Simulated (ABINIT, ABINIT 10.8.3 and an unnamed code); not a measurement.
# AgBr (F-43m): Bethe-Salpeter spectra with ABINIT

Wanted: excitons and ε₂ of AgBr (F-43m), with cost.

Main program and level: ABINIT 10.8.3 and the unnamed code; LDA and many-body steps on it, plane waves.

This is a report of a sequence of runs, with most program output left out.

## (1) The structure

Symmetry: F-43m, No. 216, cubic system. The conventional cell has a = 6.240 Å, b = 6.240 Å, c = 6.240 Å, α = 90.00°, β = 90.00°, γ = 90.00°. Ag has 4 Br at 2.70 Å nearest. Br has 4 Ag at 2.70 Å nearest. Farther neighbours and most contacts between anions are not listed.

The cell and positions are those that the Materials Project relaxed with its own functionals (PBE, PBE+U or r2SCAN), kept fixed. This is not the form that AgBr usually takes at ambient conditions.

## (2) Empty states on the mesh, 4×4×4 mesh, 58 bands

This step: ABINIT 10.8.3; DFT, LDA, plane waves, norm-conserving pseudopotentials.

The sums over transitions need many empty states on a uniform mesh; this step solves for them.

Contents of run.abi:

```
acell 3*1.0 Angstrom
rprim 
  -0.000000000000 3.119896340000 3.119896340000
  3.119896340000 -0.000000000000 3.119896340000
  3.119896340000 3.119896340000 -0.000000000000
ntypat 2
znucl 47 35
natom 2
typat 1 2
xred 
  0.000000000000 0.000000000000 0.000000000000
  0.750000000000 0.750000000000 0.750000000000
pp_dirpath "pseudos"
pseudos "Ag.upf, Br.upf"
ecut 39
ngkpt 4 4 4
nshiftk 1
shiftk 0 0 0
kptopt 1
chksymbreak 0
iscf -2
irdden 1
istwfk *1
nband 58
nbdbuf 4
tolwfr 1e-09
nstep 60
prtvol 0
indata_prefix "in"
outdata_prefix "out"
tmpdata_prefix "tmp"
```

On the command line:

```
$ OMP_NUM_THREADS=1 mpirun -n 4 abinit run.abi > log
```

This step gave:

- gap: 0.7856 eV
- k of the valence top: 0, 0, 0
- k of the conduction bottom: 0, 0, 0
- least direct gap: 0.7856 eV
- k points computed: 8
- lowest point of the top converged band, above the valence top: 38.02 eV

On this mesh the gap is 0.786 eV.

The density comes from a self-consistent run that is not shown.

## (3) Screening, 4×4×4 mesh, 54 bands, screening to 98 eV

The RPA dielectric matrix is built and inverted for each q.

This step: RPA screening on LDA, plane waves, norm-conserving pseudopotentials.

Changes to run.abi since step 2:

```diff
@@ -20,10 +20,11 @@
 chksymbreak 0
-iscf -2
-irdden 1
 istwfk *1
-nband 58
-nbdbuf 4
-tolwfr 1e-09
-nstep 60
-prtvol 0
+occopt 1
+irdwfk 1
+optdriver 3
+nband 54
+ecuteps 3.6
+inclvkb 2
+awtr 1
+symchi 1
 indata_prefix "in"
```

Numbers from this step:

| Quantity | Value |
| --- | --- |
| ε∞ with local fields, on this mesh, along the program's q direction | 10.80 |
| the same without local fields | 11.30 |
| plasma frequency | 24.30 eV |
| plane waves in the screening matrix | 137 |

Local fields lower ε∞ by 4 %.

## (4) Self-energy, 4×4×4 mesh, 54 bands, screening to 98 eV

The self-energy is evaluated for the states that the input lists, and the levels follow from it, in one-shot runs by the linearised quasiparticle equation.

This step: G0W0 on LDA, plane waves, norm-conserving pseudopotentials.

Changes to run.abi since step 3:

```diff
@@ -23,8 +23,15 @@
 irdwfk 1
-optdriver 3
+optdriver 4
 nband 54
+gwcalctyp 0
+ecutsigx 39
+symsigma 1
+nkptgw 1
+kptgw 
+  0.0000000000 0.0000000000 0.0000000000
+bdgw 
+  11 17
 ecuteps 3.6
-inclvkb 2
-awtr 1
-symchi 1
+irdscr 1
+ppmodel 1
 indata_prefix "in"
```

This step gave:

| Quantity | Value |
| --- | --- |
| G0W0 gap on the points computed | 2.068 eV |
| starting gap on the mesh | 0.7856 eV |
| k of the valence top | 0, 0, 0 |
| k of the conduction bottom | 0, 0, 0 |
| least direct G0W0 gap on the computed points | 2.068 eV |

The gap on the mesh goes from 0.79 eV to 2.07 eV, a correction of +1.28 eV.

The gap opens by 1.282 eV; the next steps shift the empty bands rigidly by 1.282 eV.

## (5) Excitons

Light makes an electron and a hole together. The Bethe-Salpeter equation adds their screened attraction and their exchange, in a window of bands around the gap.

This step: Bethe-Salpeter equation on LDA with a scissors shift, plane waves, norm-conserving pseudopotentials.

Changes to run.abi since step 4:

```diff
@@ -23,15 +23,17 @@
 irdwfk 1
-optdriver 4
-nband 54
-gwcalctyp 0
-ecutsigx 39
-symsigma 1
-nkptgw 1
-kptgw 
-  0.0000000000 0.0000000000 0.0000000000
-bdgw 
-  11 17
+optdriver 99
+bs_calctype 1
+mbpt_sciss 1.282 eV
+bs_loband 6
+nband 15
+bs_exchange_term 1
+bs_coulomb_term 11
+bs_coupling 0
+bs_algorithm 1
+bs_freq_mesh 0 8 0.05 eV
+zcut 0.15 eV
 ecuteps 3.6
+ecutwfn 19.5
+inclvkb 2
 irdscr 1
-ppmodel 1
 indata_prefix "in"
```

Numbers from this step:

```yaml
direct_gap_of_the_transition_levels: 2.068 eV
transitions_in_the_window: 1024
first_strong_exciton_over_a_fiftieth_of_the_strongest_listed: 1.815 eV
lowest_state: 1.815 eV
binding_of_the_lowest_state_below_the_direct_gap: 0.2535 eV
coulomb_term_of_one_mesh_cell: 0.2409 eV
```

The binding is 1.1 times the screened Coulomb term of one mesh cell (0.24 eV), so it is not shown settled.

The lowest state lies at 1.815 eV, 0.253 eV under the direct gap.

Lines within 3 meV are set at the lowest of them, and the highest group, which the list may cut short, is left out. Lines of the exciton spectrum (strongest = 100):

```
position (eV)  lines merged  oscillator strength, relative
        1.815             3                            100
        3.478             1                             12
        3.487             2                             22
        3.652             2                            0.0
        3.656             3                            0.0
```

The ε₂ has structure finer than the step of the table below, so its rows give means over 0.25 eV, whole bins alone (the curve runs from 0 to 7.95 eV). Peaks (eV: height): BSE 1.800: 18.7, 3.500: 6.69, 4.700: 3.89, 7.150: 6.60; no electron-hole interaction 2.050: 16.2, 3.900: 6.84, 4.950: 4.48, 6.450: 5.45; Kohn-Sham, no shift 0.800: 16.2, 2.600: 6.79, 3.650: 4.53, 5.150: 5.40, 6.800: 7.21, 7.750: 5.28.

Mean over the three Cartesian directions of q; broadening 0.15 eV; transition window only. Limits: finite bands, cutoff and mesh; d shell near the gap, gap tends to lie low; no spin-orbit coupling; exciton not shown settled in the k mesh. Table of ε₂ by photon energy; means over each step:

| photon energy (eV) | BSE | no electron-hole interaction | Kohn-Sham, no shift |
| --- | --- | --- | --- |
| 0.25 | 0.0802 | 0.0482 | 0.934 |
| 0.50 | 0.179 | 0.105 | 3.84 |
| 0.75 | 0.329 | 0.182 | 13.0 |
| 1.00 | 0.611 | 0.306 | 6.15 |
| 1.25 | 1.30 | 0.545 | 1.68 |
| 1.50 | 3.93 | 1.14 | 0.799 |
| 1.75 | 14.3 | 3.39 | 0.583 |
| 2.00 | 8.60 | 12.4 | 0.658 |
| 2.25 | 2.29 | 7.55 | 1.30 |
| 2.50 | 1.07 | 2.00 | 4.53 |
| 2.75 | 0.789 | 0.927 | 4.05 |
| 3.00 | 0.964 | 0.650 | 1.29 |
| 3.25 | 2.46 | 0.676 | 1.08 |
| 3.50 | 5.57 | 1.18 | 2.68 |
| 3.75 | 2.17 | 3.98 | 3.25 |
| 4.00 | 0.917 | 4.64 | 1.48 |
| 4.25 | 0.875 | 1.46 | 2.06 |
| 4.50 | 1.96 | 1.06 | 2.24 |
| 4.75 | 3.42 | 2.34 | 1.77 |
| 5.00 | 1.76 | 3.55 | 3.18 |
| 5.25 | 1.95 | 1.56 | 4.25 |
| 5.50 | 2.22 | 1.90 | 2.50 |
| 5.75 | 2.11 | 2.39 | 2.08 |
| 6.00 | 2.76 | 1.75 | 3.34 |
| 6.25 | 3.74 | 2.83 | 5.49 |
| 6.50 | 3.19 | 4.50 | 5.72 |
| 6.75 | 3.31 | 2.57 | 6.94 |
| 7.00 | 4.79 | 2.15 | 4.14 |
| 7.25 | 5.53 | 2.95 | 2.25 |
| 7.50 | 4.62 | 5.53 | 3.43 |
| 7.75 | 5.06 | 5.48 | 4.83 |

## (6) Triplet (no exchange term)

Changes to run.abi since step 5:

```diff
@@ -26,5 +26,5 @@
 mbpt_sciss 1.282 eV
-bs_loband 6
+bs_loband 9
 nband 15
-bs_exchange_term 1
+bs_exchange_term 0
 bs_coulomb_term 11
@@ -32,3 +32,3 @@
 bs_algorithm 1
-bs_freq_mesh 0 8 0.05 eV
+bs_freq_mesh 0 6 0.05 eV
 zcut 0.15 eV
```

The lowest triplet lies at 1.802 eV; without spin-orbit coupling triplets are dark, so no spectrum is read.

## (7) Beyond Tamm-Dancoff

Changes to run.abi since step 6:

```diff
@@ -28,5 +28,5 @@
 nband 15
-bs_exchange_term 0
+bs_exchange_term 1
 bs_coulomb_term 11
-bs_coupling 0
+bs_coupling 1
 bs_algorithm 1
```

Numbers from this step:

```yaml
direct_gap_of_the_transition_levels: 2.068 eV
transitions_in_the_window: 640
lowest_state: 1.81 eV
binding_of_the_lowest_state_below_the_direct_gap: 0.258 eV
coulomb_term_of_one_mesh_cell: 0.2409 eV
```

The binding is 1.1 times the screened Coulomb term of one mesh cell (0.24 eV), so it is not shown settled.

The lowest state lies at 1.810 eV, 0.258 eV under the direct gap.

## (8) Dielectric constant by perturbation theory

This step: unnamed code; DFT, LDA, linear response to an electric field, plane waves, PAW.

ε∞ sets how strongly the crystal screens. Perturbation theory gives it with local fields and without a sum over empty bands.

Contents of input.yaml:

```yaml
crystal:
  lattice:
    - [0.0, 3.11989634, 3.11989634]
    - [3.11989634, 0.0, 3.11989634]
    - [3.11989634, 3.11989634, 0.0]
  atoms:
    - { symbol: Ag, position: [0.0, 0.0, 0.0] }
    - { symbol: Br, position: [0.75, 0.75, 0.75] }
kpoints:
  mp_grid: { grid: [6, 6, 6] }
hamiltonian:
  xc: lda
scf:
  occupations: { method: fixed }
dielectric: {}
```

On the command line:

```
$ dft run input.yaml --threads 4 --pin off --max-ram 5529MiB --backend cpu --events-out ev --progress --plain --runs-dir out
```

It took 17 s on 4 threads; peak memory 0.51 GiB.

The field response gives a mean ε∞ of 5.04, which the model screening below takes as its input.

## (9) Model screening

This step: ABINIT 10.8.3; Bethe-Salpeter equation on LDA with a scissors shift, plane waves, norm-conserving pseudopotentials.

Changes to run.abi since step 7:

```diff
@@ -26,9 +26,9 @@
 mbpt_sciss 1.282 eV
-bs_loband 9
+bs_loband 6
 nband 15
 bs_exchange_term 1
-bs_coulomb_term 11
-bs_coupling 1
-bs_algorithm 1
-bs_freq_mesh 0 6 0.05 eV
+bs_coulomb_term 21
+bs_coupling 0
+bs_algorithm 2
+bs_freq_mesh 0 8 0.05 eV
 zcut 0.15 eV
@@ -37,3 +37,6 @@
 inclvkb 2
-irdscr 1
+mdf_epsinf 5.04
+irdden 1
+bs_haydock_niter 300
+bs_haydock_tol -0.02 0
 indata_prefix "in"
```

On the command line:

```
$ OMP_NUM_THREADS=1 mpirun -n 4 abinit run.abi > log
```

This step gave:

| Item | Value |
| --- | --- |
| direct gap of the transition levels | 2.068 eV |
| transitions in the window | 1024 |
| Coulomb term of one mesh cell | 0.5158 eV |

The ε₂ has structure finer than the step of the table below, so its rows give means over 0.2 eV, whole bins alone (the curve runs from 0 to 7.95 eV). Peaks (eV: height): BSE 1.55: 18.2, 3.30: 6.87, 4.45: 3.92, 6.90: 6.84; no electron-hole interaction 2.05: 16.2, 3.90: 6.84, 4.95: 4.48, 6.45: 5.45; Kohn-Sham, no shift 0.80: 16.2, 2.60: 6.79, 3.65: 4.53, 5.15: 5.40, 6.80: 7.21, 7.75: 5.28.

Mean over the three Cartesian directions of q; broadening 0.15 eV; transition window only. Limits: finite bands, cutoff and mesh; d shell near the gap, gap tends to lie low; no spin-orbit coupling; exciton not shown settled in the k mesh. ε₂ against photon energy; means over each step:

```
photon energy (eV)     BSE  no electron-hole interaction  Kohn-Sham, no shift
               0.2  0.0950                        0.0381                0.675
               0.4   0.209                        0.0802                 2.04
               0.6   0.373                         0.132                 6.89
               0.8   0.653                         0.201                 14.2
               1.0    1.24                         0.304                 5.84
               1.2    2.89                         0.477                 2.00
               1.4    9.31                         0.811                0.999
               1.6    15.2                          1.61                0.664
               1.8    5.53                          4.28                0.570
               2.0    2.05                          12.9                0.649
               2.2    1.10                          9.73                 1.04
               2.4   0.784                          3.05                 2.63
               2.6   0.732                          1.36                 5.97
               2.8   0.950                         0.828                 3.03
               3.0    1.94                         0.644                 1.25
               3.2    5.41                         0.642                 1.00
               3.4    4.50                         0.859                 1.63
               3.6    1.62                          1.73                 3.82
               3.8   0.933                          4.97                 2.67
               4.0   0.946                          4.69                 1.44
               4.2    1.78                          1.70                 1.74
               4.4    3.55                          1.04                 2.66
               4.6    2.51                          1.24                 1.76
               4.8    1.50                          2.89                 1.85
               5.0    1.98                          3.67                 3.10
               5.2    2.42                          1.68                 4.78
               5.4    1.78                          1.49                 2.75
               5.6    2.24                          2.47                 2.41
               5.8    3.24                          2.14                 1.98
               6.0    3.52                          1.73                 3.24
               6.2    2.73                          2.29                 5.70
               6.4    2.95                          4.67                 4.99
               6.6    2.88                          3.49                 6.58
               6.8    5.34                          2.46                 6.88
               7.0    5.76                          2.13                 4.06
               7.2    4.62                          2.38                 2.34
               7.4    5.59                          5.09                 2.50
               7.6    4.98                          5.17                 4.46
               7.8    2.99                          5.90                 4.63
```

## (10) Empty states on the mesh, 6×6×6 mesh, 27 bands

This step: DFT, LDA, plane waves, norm-conserving pseudopotentials.

Contents of run.abi:

```
acell 3*1.0 Angstrom
rprim 
  -0.000000000000 3.119896340000 3.119896340000
  3.119896340000 -0.000000000000 3.119896340000
  3.119896340000 3.119896340000 -0.000000000000
ntypat 2
znucl 47 35
natom 2
typat 1 2
xred 
  0.000000000000 0.000000000000 0.000000000000
  0.750000000000 0.750000000000 0.750000000000
pp_dirpath "pseudos"
pseudos "Ag.upf, Br.upf"
ecut 39
ngkpt 6 6 6
nshiftk 1
shiftk 0.11 0.21 0.31
kptopt 3
chksymbreak 0
iscf -2
irdden 1
istwfk *1
nband 27
nbdbuf 4
tolwfr 1e-09
nstep 60
prtvol 0
indata_prefix "in"
outdata_prefix "out"
tmpdata_prefix "tmp"
```

Numbers from this step:

- gap: 0.9211 eV
- k of the valence top: 0.0183, 0.035, 0.0517
- k of the conduction bottom: 0.0183, 0.035, 0.0517
- least direct gap: 0.9211 eV
- k points computed: 216
- lowest point of the top converged band, above the valence top: 13.06 eV

On this mesh the gap is 0.921 eV.

## (11) Denser, shifted k mesh (6×6×6)

This step: Bethe-Salpeter equation on LDA with a scissors shift, plane waves, norm-conserving pseudopotentials.

Changes to run.abi since step 10:

```diff
@@ -20,10 +20,23 @@
 chksymbreak 0
-iscf -2
+istwfk *1
+occopt 1
+irdwfk 1
+optdriver 99
+bs_calctype 1
+mbpt_sciss 1.282 eV
+bs_loband 6
+nband 15
+bs_exchange_term 1
+bs_coulomb_term 21
+bs_coupling 0
+bs_algorithm 2
+bs_freq_mesh 0 8 0.05 eV
+zcut 0.15 eV
+ecuteps 3
+ecutwfn 19.5
+inclvkb 2
+mdf_epsinf 5.04
 irdden 1
-istwfk *1
-nband 27
-nbdbuf 4
-tolwfr 1e-09
-nstep 60
-prtvol 0
+bs_haydock_niter 300
+bs_haydock_tol -0.02 0
 indata_prefix "in"
```

Numbers from this step:

```
direct gap of the transition levels : 2.204 eV
transitions in the window           : 3456
Coulomb term of one mesh cell       : 0.3439 eV
```

The ε₂ has structure finer than the step of the table below, so its rows give means over 0.25 eV, whole bins alone (the curve runs from 0 to 7.95 eV). Peaks (eV: height): BSE 1.850: 2.82, 2.550: 2.46, 4.050: 2.71, 6.400: 4.81, 7.200: 6.25; no electron-hole interaction 2.200: 2.02; Kohn-Sham, no shift 0.950: 2.02, 6.800: 5.93.

Mean over the three Cartesian directions of q; broadening 0.15 eV; transition window only. Limits: finite bands, cutoff and mesh; d shell near the gap, gap tends to lie low; no spin-orbit coupling; exciton not shown settled in the k mesh. ε₂ against photon energy; means over each step:

```
photon energy (eV)     BSE  no electron-hole interaction  Kohn-Sham, no shift
              0.25  0.0197                        0.0101               0.0823
              0.50  0.0426                        0.0211                0.249
              0.75  0.0733                        0.0344                0.941
              1.00   0.123                        0.0523                 1.64
              1.25   0.224                        0.0799                0.738
              1.50   0.535                         0.131                 1.07
              1.75    1.89                         0.262                 1.53
              2.00    1.96                         0.820                 1.71
              2.25    1.11                          1.73                 1.50
              2.50    2.12                         0.819                 1.16
              2.75    2.30                         0.987                 1.25
              3.00    2.02                          1.52                 1.62
              3.25    1.46                          1.71                 2.10
              3.50    1.50                          1.57                 2.00
              3.75    2.03                          1.19                 2.09
              4.00    2.62                          1.23                 2.00
              4.25    2.35                          1.56                 2.30
              4.50    1.97                          2.06                 2.23
              4.75    1.84                          2.03                 1.97
              5.00    1.84                          2.10                 1.76
              5.25    1.97                          2.00                 2.15
              5.50    1.91                          2.28                 3.17
              5.75    2.13                          2.26                 3.23
              6.00    2.37                          2.00                 3.33
              6.25    3.96                          1.78                 4.88
              6.50    4.53                          2.04                 5.85
              6.75    4.13                          3.06                 5.89
              7.00    5.63                          3.29                 5.14
              7.25    6.01                          3.22                 4.33
              7.50    4.86                          4.66                 3.58
              7.75    3.74                          5.81                 2.79
```

## (12) Empty states on the mesh, 6×6×6 mesh, 27 bands

This step: DFT, LDA, plane waves, norm-conserving pseudopotentials.

Changes to run.abi since step 11:

```diff
@@ -20,23 +20,10 @@
 chksymbreak 0
+iscf -2
+irdden 1
 istwfk *1
-occopt 1
-irdwfk 1
-optdriver 99
-bs_calctype 1
-mbpt_sciss 1.282 eV
-bs_loband 6
-nband 15
-bs_exchange_term 1
-bs_coulomb_term 21
-bs_coupling 0
-bs_algorithm 2
-bs_freq_mesh 0 8 0.05 eV
-zcut 0.15 eV
-ecuteps 3
-ecutwfn 19.5
-inclvkb 2
-mdf_epsinf 5.04
-irdden 1
-bs_haydock_niter 300
-bs_haydock_tol -0.02 0
+nband 27
+nbdbuf 4
+tolwfr 1e-09
+nstep 60
+prtvol 0
 indata_prefix "in"
```

Numbers from this step:

| Item | Value |
| --- | --- |
| gap | 0.9211 eV |
| k of the valence top | 0.0183, 0.035, 0.0517 |
| k of the conduction bottom | 0.0183, 0.035, 0.0517 |
| least direct gap | 0.9211 eV |
| k points computed | 216 |
| lowest point of the top converged band, above the valence top | 13.06 eV |

On this mesh the gap is 0.921 eV.

(Continued in part 2 of 2.)

[Paths, hosts, dates, memory and timing lines, banners, echoed tables and standing remarks are left out of the program output.]

[Logs are printed without paths, hosts, clocks, repeated set-up lines and the standing remarks that a program may print on its own settings, such as how far it seeks lower states.]

[Runs of the session that timed out or met a known fault of the program may be left out.]

[Hosts, paths, dates, database ids (printed as entryN), source tags and the programs' standing remarks are cut or masked in the printed files.]

[G0W0 gaps are taken among the corrected bands and points alone; a level outside them can change the order at an edge.]

[Where the unnamed code stands beside ABINIT at settings called matched, ABINIT's density can come from a denser mesh and the files from another edition; pairs whose starting gaps differed by over 0.03 eV were left out, so agreement reads better than it is.]
